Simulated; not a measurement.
**ESR parameters of Cs2KCrF6**

Wanted: g, the zero-field splitting and the hyperfine couplings of Cs2KCrF6.

Program: an electronic-structure code. Level of theory: DFT, PBE+U, plane-wave PAW, PAW set soft_2, collinear spin, scalar-relativistic. Results are calculated unless marked as measured.

In doubt: where a d or f shell is part filled, a hybrid can land on a higher state (in some of the runs), so the values of those runs are not to be relied on.

## (1) The starting structure

It takes space group Fm-3m (No. 225, cubic). The conventional cell has a = 9.004 Å, b = 9.004 Å, c = 9.004 Å, α = 90.00°, β = 90.00°, γ = 90.00°. Nearest to Cs lie 12 F at 3.20 Å. Nearest to Cr lie 6 F at 1.94 Å. Nearest to K lie 6 F at 2.57 Å. F has 1 Cr at 1.94 Å and 1 K at 2.57 Å and 4 Cs at 3.20 Å nearest. Farther neighbours and most contacts between anions are not listed.

The structure is an entry of the Crystallography Open Database.

The primitive cell that is run holds one Cr ion, whose images are parallel to it.

## (2) Ground state and spin-orbit pass

One collinear run gives the spin density, also at the nuclei; a second pass then couples the two spin channels by spin-orbit coupling for several directions of the moment, which gives orbital moments and direction energies. U = 3.5 eV on Cr is meant to offset the tendency of semilocal functionals to spread the spin.

File input.yaml:

```yaml
crystal:
  lattice:
    - [0.0, 4.502, 4.502]
    - [4.502, 0.0, 4.502]
    - [4.502, 4.502, 0.0]
  atoms:
    - { symbol: Cs, position: [0.75, 0.75, 0.75] }
    - { symbol: Cs, position: [0.25, 0.25, 0.25] }
    - { symbol: Cr, position: [0.0, 0.0, 0.0], spin: 3.0 }
    - { symbol: K, position: [0.5, 0.5, 0.5] }
    - { symbol: F, position: [0.785, 0.785, 0.215] }
    - { symbol: F, position: [0.215, 0.215, 0.785] }
    - { symbol: F, position: [0.785, 0.215, 0.785] }
    - { symbol: F, position: [0.215, 0.785, 0.785] }
    - { symbol: F, position: [0.215, 0.785, 0.215] }
    - { symbol: F, position: [0.785, 0.215, 0.215] }
magnetization:
  spin_polarized: true
kpoints:
  mp_grid: { grid: [4, 4, 4] }
scf:
  lower_state_search: "off"
  occupations: { method: fermi_dirac, width: 0.01 }
hamiltonian:
  xc: pbe
  hubbard: [{ species: Cr, l: d, u_eff: 3.5 }]
output:
  efg:
    contact_densities: true
    quadrupole_moments_barn: { Cs: -0.00343, Cr: -0.15, K: 0.0603 }
  forces: true
  eigenstates:
    nscf_kmesh: { grid: [4, 4, 4] }
    top_band: c86
    magnetocrystalline_anisotropy:
      directions:
# [... lines on directions and stored grids left out ...]
```

Run with:

```
> dft run input.yaml --threads 2 --pin off --max-ram 5120MiB --backend cpu --events-out ev --progress --plain --runs-dir out
```

Numbers of over 12 decimals in the logs are rounded to 6 here.

What it wrote:

```text
[...]
Cs: output.efg is read without spin–orbit coupling, which moves field gradients at and beside such atoms by some per cent and up to a factor of two; PAW files take it under magnetization.noncollinear and magnetization.spin_orbit
Engine: dft, aarch64-unknown-linux-gnu
Pseudopotentials: kind: paw
Pseudopotential: Cs, paw, valence charge 9, recommended cutoff 420 eV (normal), Cs.paw
Pseudopotential: Cr, paw, valence charge 14, recommended cutoff 420 eV (normal), Cr.paw
Pseudopotential: K, paw, valence charge 9, recommended cutoff 420 eV (normal), K.paw
Pseudopotential: F, paw, valence charge 7, recommended cutoff 420 eV (normal), F.paw
Functional definition: PBE
  parameter kappa = 0.804
  parameter beta = 0.066725
  exchange = pbe_x(kappa = kappa, mu = beta*pi^2/3)
  correlation = pbe_c(beta = beta)
Crystal: 10 atoms, lattice volume = 182.493 Å³
Basis set: ecut = 420 eV, 3527 PW (Γ), exchange–correlation on 90×90×90 points (8 copies of the dense FFT grid, shifted against one another)
Bands: 53, of which v1, the nominal top of the filled ones, is band 42 counted from 1 (41 counted from 0)
Symmetry: 48 space group operations
Space group: Fm-3m (ITA 225), of the structure as read, at distance tolerance 5.7e-5 Å
Magnetic group: BNS 225.116 (UNI 1618), of the structure as read, at distance tolerance 5.7e-5 Å
k-points: 8 of 64
Non-local potential: Cs, projectors of the file, l = 0: 3, l = 1: 2, l = 2: 2, l = 3: 2
Non-local potential: Cr, projectors of the file, l = 0: 3, l = 1: 2, l = 2: 3, l = 3: 1
Non-local potential: K, projectors of the file, l = 0: 3, l = 1: 2, l = 2: 2
Non-local potential: F, projectors of the file, l = 0: 2, l = 1: 2, l = 2: 1
PAW form: soft (Blöchl's): semilocal exchange-correlation on the pseudo side does not see the compensation charge
PAW one-centre angular grid: Cs, 194 points (default); XC on 64 Gauss nodes
PAW one-centre angular grid: Cr, 590 points (default); XC on 64 Gauss nodes
PAW one-centre angular grid: K, 110 points (default); XC on 64 Gauss nodes
PAW one-centre angular grid: F, 110 points (default); XC on 64 Gauss nodes
Initial density: superposition of atomic densities (chi_scale 0.1, normalization cell, long waves kept (reshape's long-wave potential 0.01 eV rms))
Starting moments: Σ|m| = 3 μB on 1 of 10 sites
Initial wavefunctions: pseudopotential atomic-orbital guess
Functional: x = pbe(κ = 0.804, μ = 0.219515), c = pbe(β = 0.066725)
SCF iter   1: F=—  HF=-21124.971060 eV  |F-HF|=—  |Δ(HF+E_count)|=         —  Δρ=8.98e-2 (↑8.98e-2 ↓6.94e-2)  dr2=3.67e1  dr2_m=1.02e0  M=3.000 μB ∫|m|=3.723 μB  β_m=0.30  ethr=3.10e-3  ⟨swp⟩=8.7  Hψ=3702  notcnv=0
preconditioner: auto → Resta (q_TF=auto, 2.393 Å⁻¹)  ε∞=4.4  [insulator: Δε(μ)=1.493 eV  Ē_g=12.461 eV  σ=0.010 eV  W_gap=1.00  n_scr=50 (ndim 8)  ℏωp=22.8 eV  f_vac=0.000  D(μ)=0.00/eV (n_scr^D=0)  ε∞_Penn≈4.4]
spin=Collinear: Resta preconditioning applied to the charge; magnetization (m = ρ↑ − ρ↓) channel mixes plain (no charge-response kernel on spin).
SCF iter   2: F=—  HF=-21117.894557 eV  |F-HF|=—  |Δ(HF+E_count)|=    7.08e0  Δρ=2.46e-2 (↑2.46e-2 ↓2.16e-2)  dr2=5.48e0  dr2_m=2.51e-1  M=3.000 μB ∫|m|=3.378 μB  β_m=0.30  ethr=3.10e-3  ⟨swp⟩=3.6  Hψ=1918  notcnv=0  defer=76
Mixer restart at iter 2: flushing history
spin-set hold released at iteration 2 (the charge has settled, or the pull on large starting moments outlasts its swing): the magnetisation degrees of freedom join the quasi-Newton model from the next iteration; the mixer history was flushed
SCF iter   3: F=—  HF=-21117.512902 eV  |F-HF|=—  |Δ(HF+E_count)|=   3.82e-1  Δρ=1.69e-2 (↑1.69e-2 ↓1.45e-2)  dr2=2.71e0  dr2_m=1.36e-1  M=3.000 μB ∫|m|=3.341 μB  β_m=0.63  ethr=3.10e-3  ⟨swp⟩=3.6  Hψ=1555  notcnv=0  defer=80
SCF iter   4: F=—  HF=-21117.237199 eV  |F-HF|=—  |Δ(HF+E_count)|=   2.76e-1  Δρ=8.24e-3 (↑7.11e-3 ↓8.24e-3)  dr2=3.81e-1  dr2_m=2.42e-3  M=3.000 μB ∫|m|=3.242 μB  β_m=0.58  ethr=3.10e-3  ⟨swp⟩=3.7  Hψ=1682  notcnv=0  defer=89
SCF iter   5: F=—  HF=-21117.142449 eV  |F-HF|=—  |Δ(HF+E_count)|=   9.47e-2  Δρ=3.21e-3 (↑3.21e-3 ↓2.12e-3)  dr2=5.05e-2  dr2_m=3.36e-3  M=3.000 μB ∫|m|=3.203 μB  β_m=0.66  ethr=4.59e-4  ⟨swp⟩=3.0  Hψ=1431  notcnv=0  defer=86
SCF iter   6: F=—  HF=-21117.141016 eV  |F-HF|=—  |Δ(HF+E_count)|=   1.43e-3  Δρ=1.65e-3 (↑1.25e-3 ↓1.65e-3)  dr2=1.17e-2  dr2_m=2.86e-4  M=3.000 μB ∫|m|=3.195 μB  β_m=0.68  ethr=6.08e-5  ⟨swp⟩=3.1  Hψ=1597  notcnv=0  defer=86
SCF iter   7: F=—  HF=-21117.143015 eV  |F-HF|=—  |Δ(HF+E_count)|=   2.00e-3  Δρ=3.41e-4 (↑3.41e-4 ↓2.74e-4)  dr2=5.05e-4  dr2_m=5.31e-6  M=3.000 μB ∫|m|=3.187 μB  β_m=0.84  ethr=1.41e-5  ⟨swp⟩=3.0  Hψ=1650  notcnv=0  defer=86
SCF iter   8: F=—  HF=-21117.143231 eV  |F-HF|=—  |Δ(HF+E_count)|=   2.17e-4  Δρ=6.03e-5 (↑6.03e-5 ↓5.43e-5)  dr2=1.72e-5  dr2_m=2.16e-7  M=3.000 μB ∫|m|=3.187 μB  β_m=0.92  ethr=6.08e-7  ⟨swp⟩=2.1  Hψ=1379  notcnv=0  defer=86
SCF iter   9: F=—  HF=-21117.143377 eV  |F-HF|=—  |Δ(HF+E_count)|=   1.46e-4  Δρ=2.70e-5 (↑2.70e-5 ↓2.46e-5)  dr2=4.50e-6  dr2_m=1.67e-8  M=3.000 μB ∫|m|=3.186 μB  β_m=0.96  ethr=2.07e-8  ⟨swp⟩=2.0  Hψ=1263  notcnv=0  defer=86
SCF iter  10: F=—  HF=-21117.143378 eV  |F-HF|=—  |Δ(HF+E_count)|=   8.13e-7  Δρ=6.82e-6 (↑6.82e-6 ↓4.12e-6)  dr2=2.96e-7  dr2_m=4.37e-9  M=3.000 μB ∫|m|=3.187 μB  β_m=0.98  ethr=5.42e-9  ⟨swp⟩=2.1  Hψ=1361  notcnv=0  defer=86
SCF iter  11: F=-21117.143378 eV  HF=-21117.143378 eV  |F-HF|=6.14e-9  |Δ(HF+E_count)|=   2.29e-8  Δρ=1.39e-6 (↑1.39e-6 ↓1.15e-6)  dr2=1.84e-8  dr2_m=1.09e-10  M=3.000 μB ∫|m|=3.187 μB  ethr=1.20e-10  ⟨swp⟩=15.6  Hψ=6060  notcnv=0
SCF 1 converged in 11 iterations: F = -21117.143378 eV  dr2 = 1.84e-8
  greatest PAW one-centre occupation: 1.000 electrons in one spin orbital (limit 2), on the Cr atom at site 2 (counted from 0), in its partial waves of l = 0
NSCF: frozen V_eff on 8 k-points
Magnetocrystalline anisotropy: 0 of 8 k-points coupled
Magnetocrystalline anisotropy: 8 of 8 k-points coupled
WARN: output.eigenstates.magnetocrystalline_anisotropy: its error can be most of it. The directions' energies differ by 2.03e-9 eV, and taking the induced magnetisation to first order in the spin–orbit coupling leaves an estimated error of 5.71e-8 eV. Compare self-consistent runs with magnetization.spin_orbit
SCF converged after 11 iterations
Magnetization: 3.0000 μB (43.0000 up, 40.0000 down)
Absolute magnetization: 3.1966 μB (∫|ρ↑−ρ↓|, with the PAW one-centre terms)
Spin contamination: 0.0155 ħ² per cell (⟨S²⟩ above its minimum at these occupations)
Per-site moments (μB) at R_I (Å): [(0.00070948, 1.319569), (0.00070948, 1.319569), (2.424532, 0.798542), (-0.00142849, 1.05853275), (0.00393649, 0.798542), (0.00393649, 0.798542), (0.00393649, 0.798542), (0.00393649, 0.798542), (0.00393649, 0.798542), (0.00393649, 0.798542)]
Free energy (F): -21117.143378 eV
Harris-Foulkes:  -21117.143378 eV  (|F-HF|=6.14e-9)
Internal energy: -21117.143378 eV  (E = F + TS)
E sigma→0 (E₀):  -21117.143378 eV
Fermi energy:    6.173726 eV
[...]
--- Forces (eV/Å), atoms counted from 1 ---
  atom   1  Cs     0.00000000     0.00000000    -0.00000000
  atom   2  Cs     0.00000000    -0.00000000    -0.00000000
  atom   3  Cr    -0.00000000     0.00000000    -0.00000000
  atom   4  K      0.00000000    -0.00000000    -0.00000000
  atom   5  F      0.00000000     0.00000000    -0.10068993
  atom   6  F      0.00000000    -0.00000000     0.10068993
  atom   7  F      0.00000000    -0.10068993    -0.00000000
  atom   8  F     -0.10068993    -0.00000000     0.00000000
  atom   9  F     -0.00000000     0.10068993    -0.00000000
  atom  10  F      0.10068993     0.00000000    -0.00000000
  max |Σ_I F_I| component: 4.16e-17 eV/Å
--- PAW observables at the nuclei: V_zz in 10²¹ V/m², potentials from the cell's mean, atoms counted from 1 ---
  atom   1  Cs V_zz =    -0.000000   η = 0.0000   by run symmetry: forbidden   C_q = +0.0000 MHz
            electrostatic potential = -9374.592032 V   contact ρ = 1900600.181350 e/Å³   contact ρ_s (e/Å³): all electrons +0.029364, valence +0.027426
  atom   2  Cs V_zz =    -0.000000   η = 0.0000   by run symmetry: forbidden   C_q = +0.0000 MHz
            electrostatic potential = -9374.592032 V   contact ρ = 1900600.181350 e/Å³   contact ρ_s (e/Å³): all electrons +0.029364, valence +0.027426
  atom   3  Cr V_zz =    -0.000000   η = 0.0000   by run symmetry: forbidden   C_q = +0.0000 MHz
            electrostatic potential = -2854.255371 V   contact ρ = 76321.516230 e/Å³   contact ρ_s (e/Å³): all electrons -2.797499, valence +2.778870
  atom   4  K  V_zz =    -0.000000   η = 0.0000   by run symmetry: forbidden   C_q = -0.0000 MHz
            electrostatic potential = -2066.965443 V   contact ρ = 34766.756124 e/Å³   contact ρ_s (e/Å³): all electrons -0.057849, valence -0.058419
[...]
atom   9  F  V_zz =    +7.968732   η = 0.0000   by run symmetry: allowed
            electrostatic potential = -738.361694 V   contact ρ = 3127.073049 e/Å³   contact ρ_s (e/Å³): all electrons -0.016239, valence -0.009914
  atom  10  F  V_zz =    +7.968732   η = 0.0000   by run symmetry: allowed
            electrostatic potential = -738.361694 V   contact ρ = 3127.073049 e/Å³   contact ρ_s (e/Å³): all electrons -0.016239, valence -0.009914
--- Band table (eV; the first three rows and the last of 16) ---
[...]
Occupation matrices written to <dir>
```

The job ended after 95 s (2 threads of Arm Neoverse V2, shared host; peak memory 0.75 GiB).

The cell carries 3.00 μB, S = 3/2 on each ion. Cr (atom 3) has 6 F at 1.94 Å round it and 2.42 μB in its sphere.

The spin-orbit pass, by direction of the magnetisation (its table summed over the atoms):

```csv
direction,energy (meV),orbital moment (μB),on atom 3 (μB)
[1 0 0],0.0000,-0.0340,-0.0376
[0 1 0],0.0000,-0.0340,-0.0376
[0 0 1],0.0000,-0.0340,-0.0376
[1 1 0],0.0000,-0.0340,-0.0376
[1 0 1],0.0000,-0.0340,-0.0376
[0 1 1],0.0000,-0.0340,-0.0376
[1 1 1],0.0000,-0.0340,-0.0376
```

With g(n) = 2.0023 + L(n)/S, L and S summed over the cell's ions (S = 3/2), fitted to a symmetric tensor and averaged over the point group, the principal values are:

g = 1.9797, isotropic.

The direction energies per ion, fitted to a tensor and divided by S(S − 1/2), give D = 0.

Contact couplings, A_iso = (4μ₀/3h) μB g_N μN ρ_s(0)/2S, with the ion's S:

```csv
atom,nucleus,atoms with this value,A_iso (MHz)
3,⁵³Cr,1,34.9
5,¹⁹F,6,-3.4
1,¹³³Cs,2,0.9
4,³⁹K,1,-0.6
```

The ion's own value rests on core polarisation and comes out too small in this program at this level.

## (3) Levels and settings side by side

No level is known beforehand to be right for these quantities, so the functional, U and numerical settings are varied. All functionals run on PAW datasets made for PBE.

Times are on 2 threads of Arm Neoverse V2, shared host.

```csv
run,mesh,time,moment (μB),g₁,g₂,g₃,D (MHz),A_iso ⁵³Cr (MHz),A_iso ¹⁹F (MHz)
PBE+U Cr 3.5 eV,4×4×4,95 s,3.00,1.9797,1.9797,1.9797,0,34.9,-3.4
PBE,4×4×4,92 s,3.00,1.9813,1.9813,1.9813,0,35.0,1.6
r2SCAN,4×4×4,50 s,3.00,1.9869,1.9869,1.9869,0,31.6,8.8
"PBE+U Cr 3.5 eV, cutoff 750 eV",4×4×4,1.8 min,3.00,1.9797,1.9797,1.9797,0,34.9,-3.3
HSE06,2×2×2,36 s,3.00,-,-,-,-,43.3,-0.1
```

## (4) A run with a fault

One setting is now spoilt on purpose, to see whether the program objects and how far the results move.

Edit input.yaml of step 2 so:

```diff
@@ -23,2 +23,3 @@
   occupations: { method: fermi_dirac, width: 0.01 }
+  max_iter: 5
 hamiltonian:
```

What it wrote:

```text
[...]
Cs: output.efg is read without spin–orbit coupling, which moves field gradients at and beside such atoms by some per cent and up to a factor of two; PAW files take it under magnetization.noncollinear and magnetization.spin_orbit
[... 11 set-up lines as in the run before ...]
Crystal: 10 atoms, lattice volume = 182.493 Å³
Basis set: ecut = 420 eV, 3527 PW (Γ), exchange–correlation on 90×90×90 points (8 copies of the dense FFT grid, shifted against one another)
[...]
SCF iter   3: F=—  HF=-21117.512890 eV  |F-HF|=—  |Δ(HF+E_count)|=   3.82e-1  Δρ=1.69e-2 (↑1.69e-2 ↓1.45e-2)  dr2=2.71e0  dr2_m=1.36e-1  M=3.000 μB ∫|m|=3.339 μB  β_m=0.63  ethr=3.10e-3  ⟨swp⟩=9.4  Hψ=6728  notcnv=0
SCF iter   4: F=—  HF=-21117.239579 eV  |F-HF|=—  |Δ(HF+E_count)|=   2.73e-1  Δρ=8.31e-3 (↑7.14e-3 ↓8.31e-3)  dr2=3.84e-1  dr2_m=2.43e-3  M=3.000 μB ∫|m|=3.242 μB  β_m=0.58  ethr=3.10e-3  ⟨swp⟩=8.6  Hψ=6600  notcnv=0
SCF iter   5: F=—  HF=-21117.143045 eV  |F-HF|=—  |Δ(HF+E_count)|=   9.65e-2  Δρ=3.19e-3 (↑3.19e-3 ↓2.07e-3)  dr2=5.20e-2  dr2_m=3.37e-3  M=3.000 μB ∫|m|=3.203 μB  β_m=0.66  ethr=4.63e-4  ⟨swp⟩=7.2  Hψ=5445  notcnv=0
Occupation matrices written to <dir>
Error: did not converge after 5 iterations: dr2 = 5.20e-2 (threshold 1.00e-7), under the density mixer `msr1`, which `scf.mixing.algorithm: auto` chose by the deck's other keys (type `scf.mixing.algorithm: msr1` to keep it); raise `scf.max_iter`, which need not help a stalled SCF, or adjust the mixing (`scf.mixing`) or, under a smearing, its width (`scf.occupations.width`, in either direction: another width is another result); this SCF holds its density and magnetisation to the symmetry operations that it keeps, and cannot end on a state that breaks one of them: if the state sought breaks one, re-run with `crystal.symmetry.detect: [rest of the remark cut]
```

Wall time 6.9 s (2 threads); peak memory 0.6 GiB.

The SCF did not converge, so its numbers describe nothing. The fault: the SCF is cut off. The fix: allow the SCF enough cycles.

## (5) Results

| Item | Value |
| --- | --- |
| spin | S = 3/2 on Cr (as for Cr³⁺ d³), 6 F at 1.94 Å |
| g | 1.9797 (isotropic) |
| D | 0 |
| A_iso on Cr, atom 3 | 34.9 MHz (⁵³Cr) |
| A_iso on F, atom 5 | -3.4 MHz (¹⁹F), unsettled: -3.4 to 8.8 over the runs |
| A_iso on Cs, atom 1 | 0.9 MHz (¹³³Cs), unsettled: 0.3 to 1.9 over the runs |
| A_iso on K, atom 4 | -0.6 MHz (³⁹K) |

As a paramagnet of local spins, Cs2KCrF6 has S = 3/2 on each ion and g = 1.9797 (isotropic), with D = 0 by symmetry (PBE+U Cr 3.5 eV); the run puts the contact coupling on Cr at 35 MHz. The shift is negative: in a shell less than half full the orbital moment opposes the spin. The mean g shift is -0.021 at U = 0 eV and -0.023 at U = 3.5 eV. The run with cutoff 750 eV moves g by less than 0.0001. Over the levels the principal g values move by up to 0.0072. The hybrid run has a coarser mesh, so its couplings may mix the effects of exchange and sampling. Orbital moments are counted in the atomic spheres alone. The contact coupling of a d ion comes from core polarisation, which the runs underestimate, at times by more than half, by the functional and perhaps by the program's treatment of the core; the orbital part of the hyperfine coupling isn't included. Contact couplings are scalar-relativistic, without spin-orbit terms, which matters on the heavy nuclei. The parallel pattern is a device, not a claim about the crystal's order. In it the couplings also hold the fields sent by neighbouring ions, which cancel in part in other patterns, so they aren't those of a dilute ion.

[Logs are printed without paths, hosts, clocks, repeated set-up lines and the standing remarks that a program may print on its own settings, such as how far it seeks lower states.]

[Hosts, paths, dates, database ids (printed as entryN), source tags and the programs' standing remarks are cut or masked in the printed files.]

[A later check with an all-electron program, on Mn²⁺ in one crystal, gave about the same coupling, so for Mn the shortfall against experiment is probably not the program's treatment of the core; other ions were not checked so.]
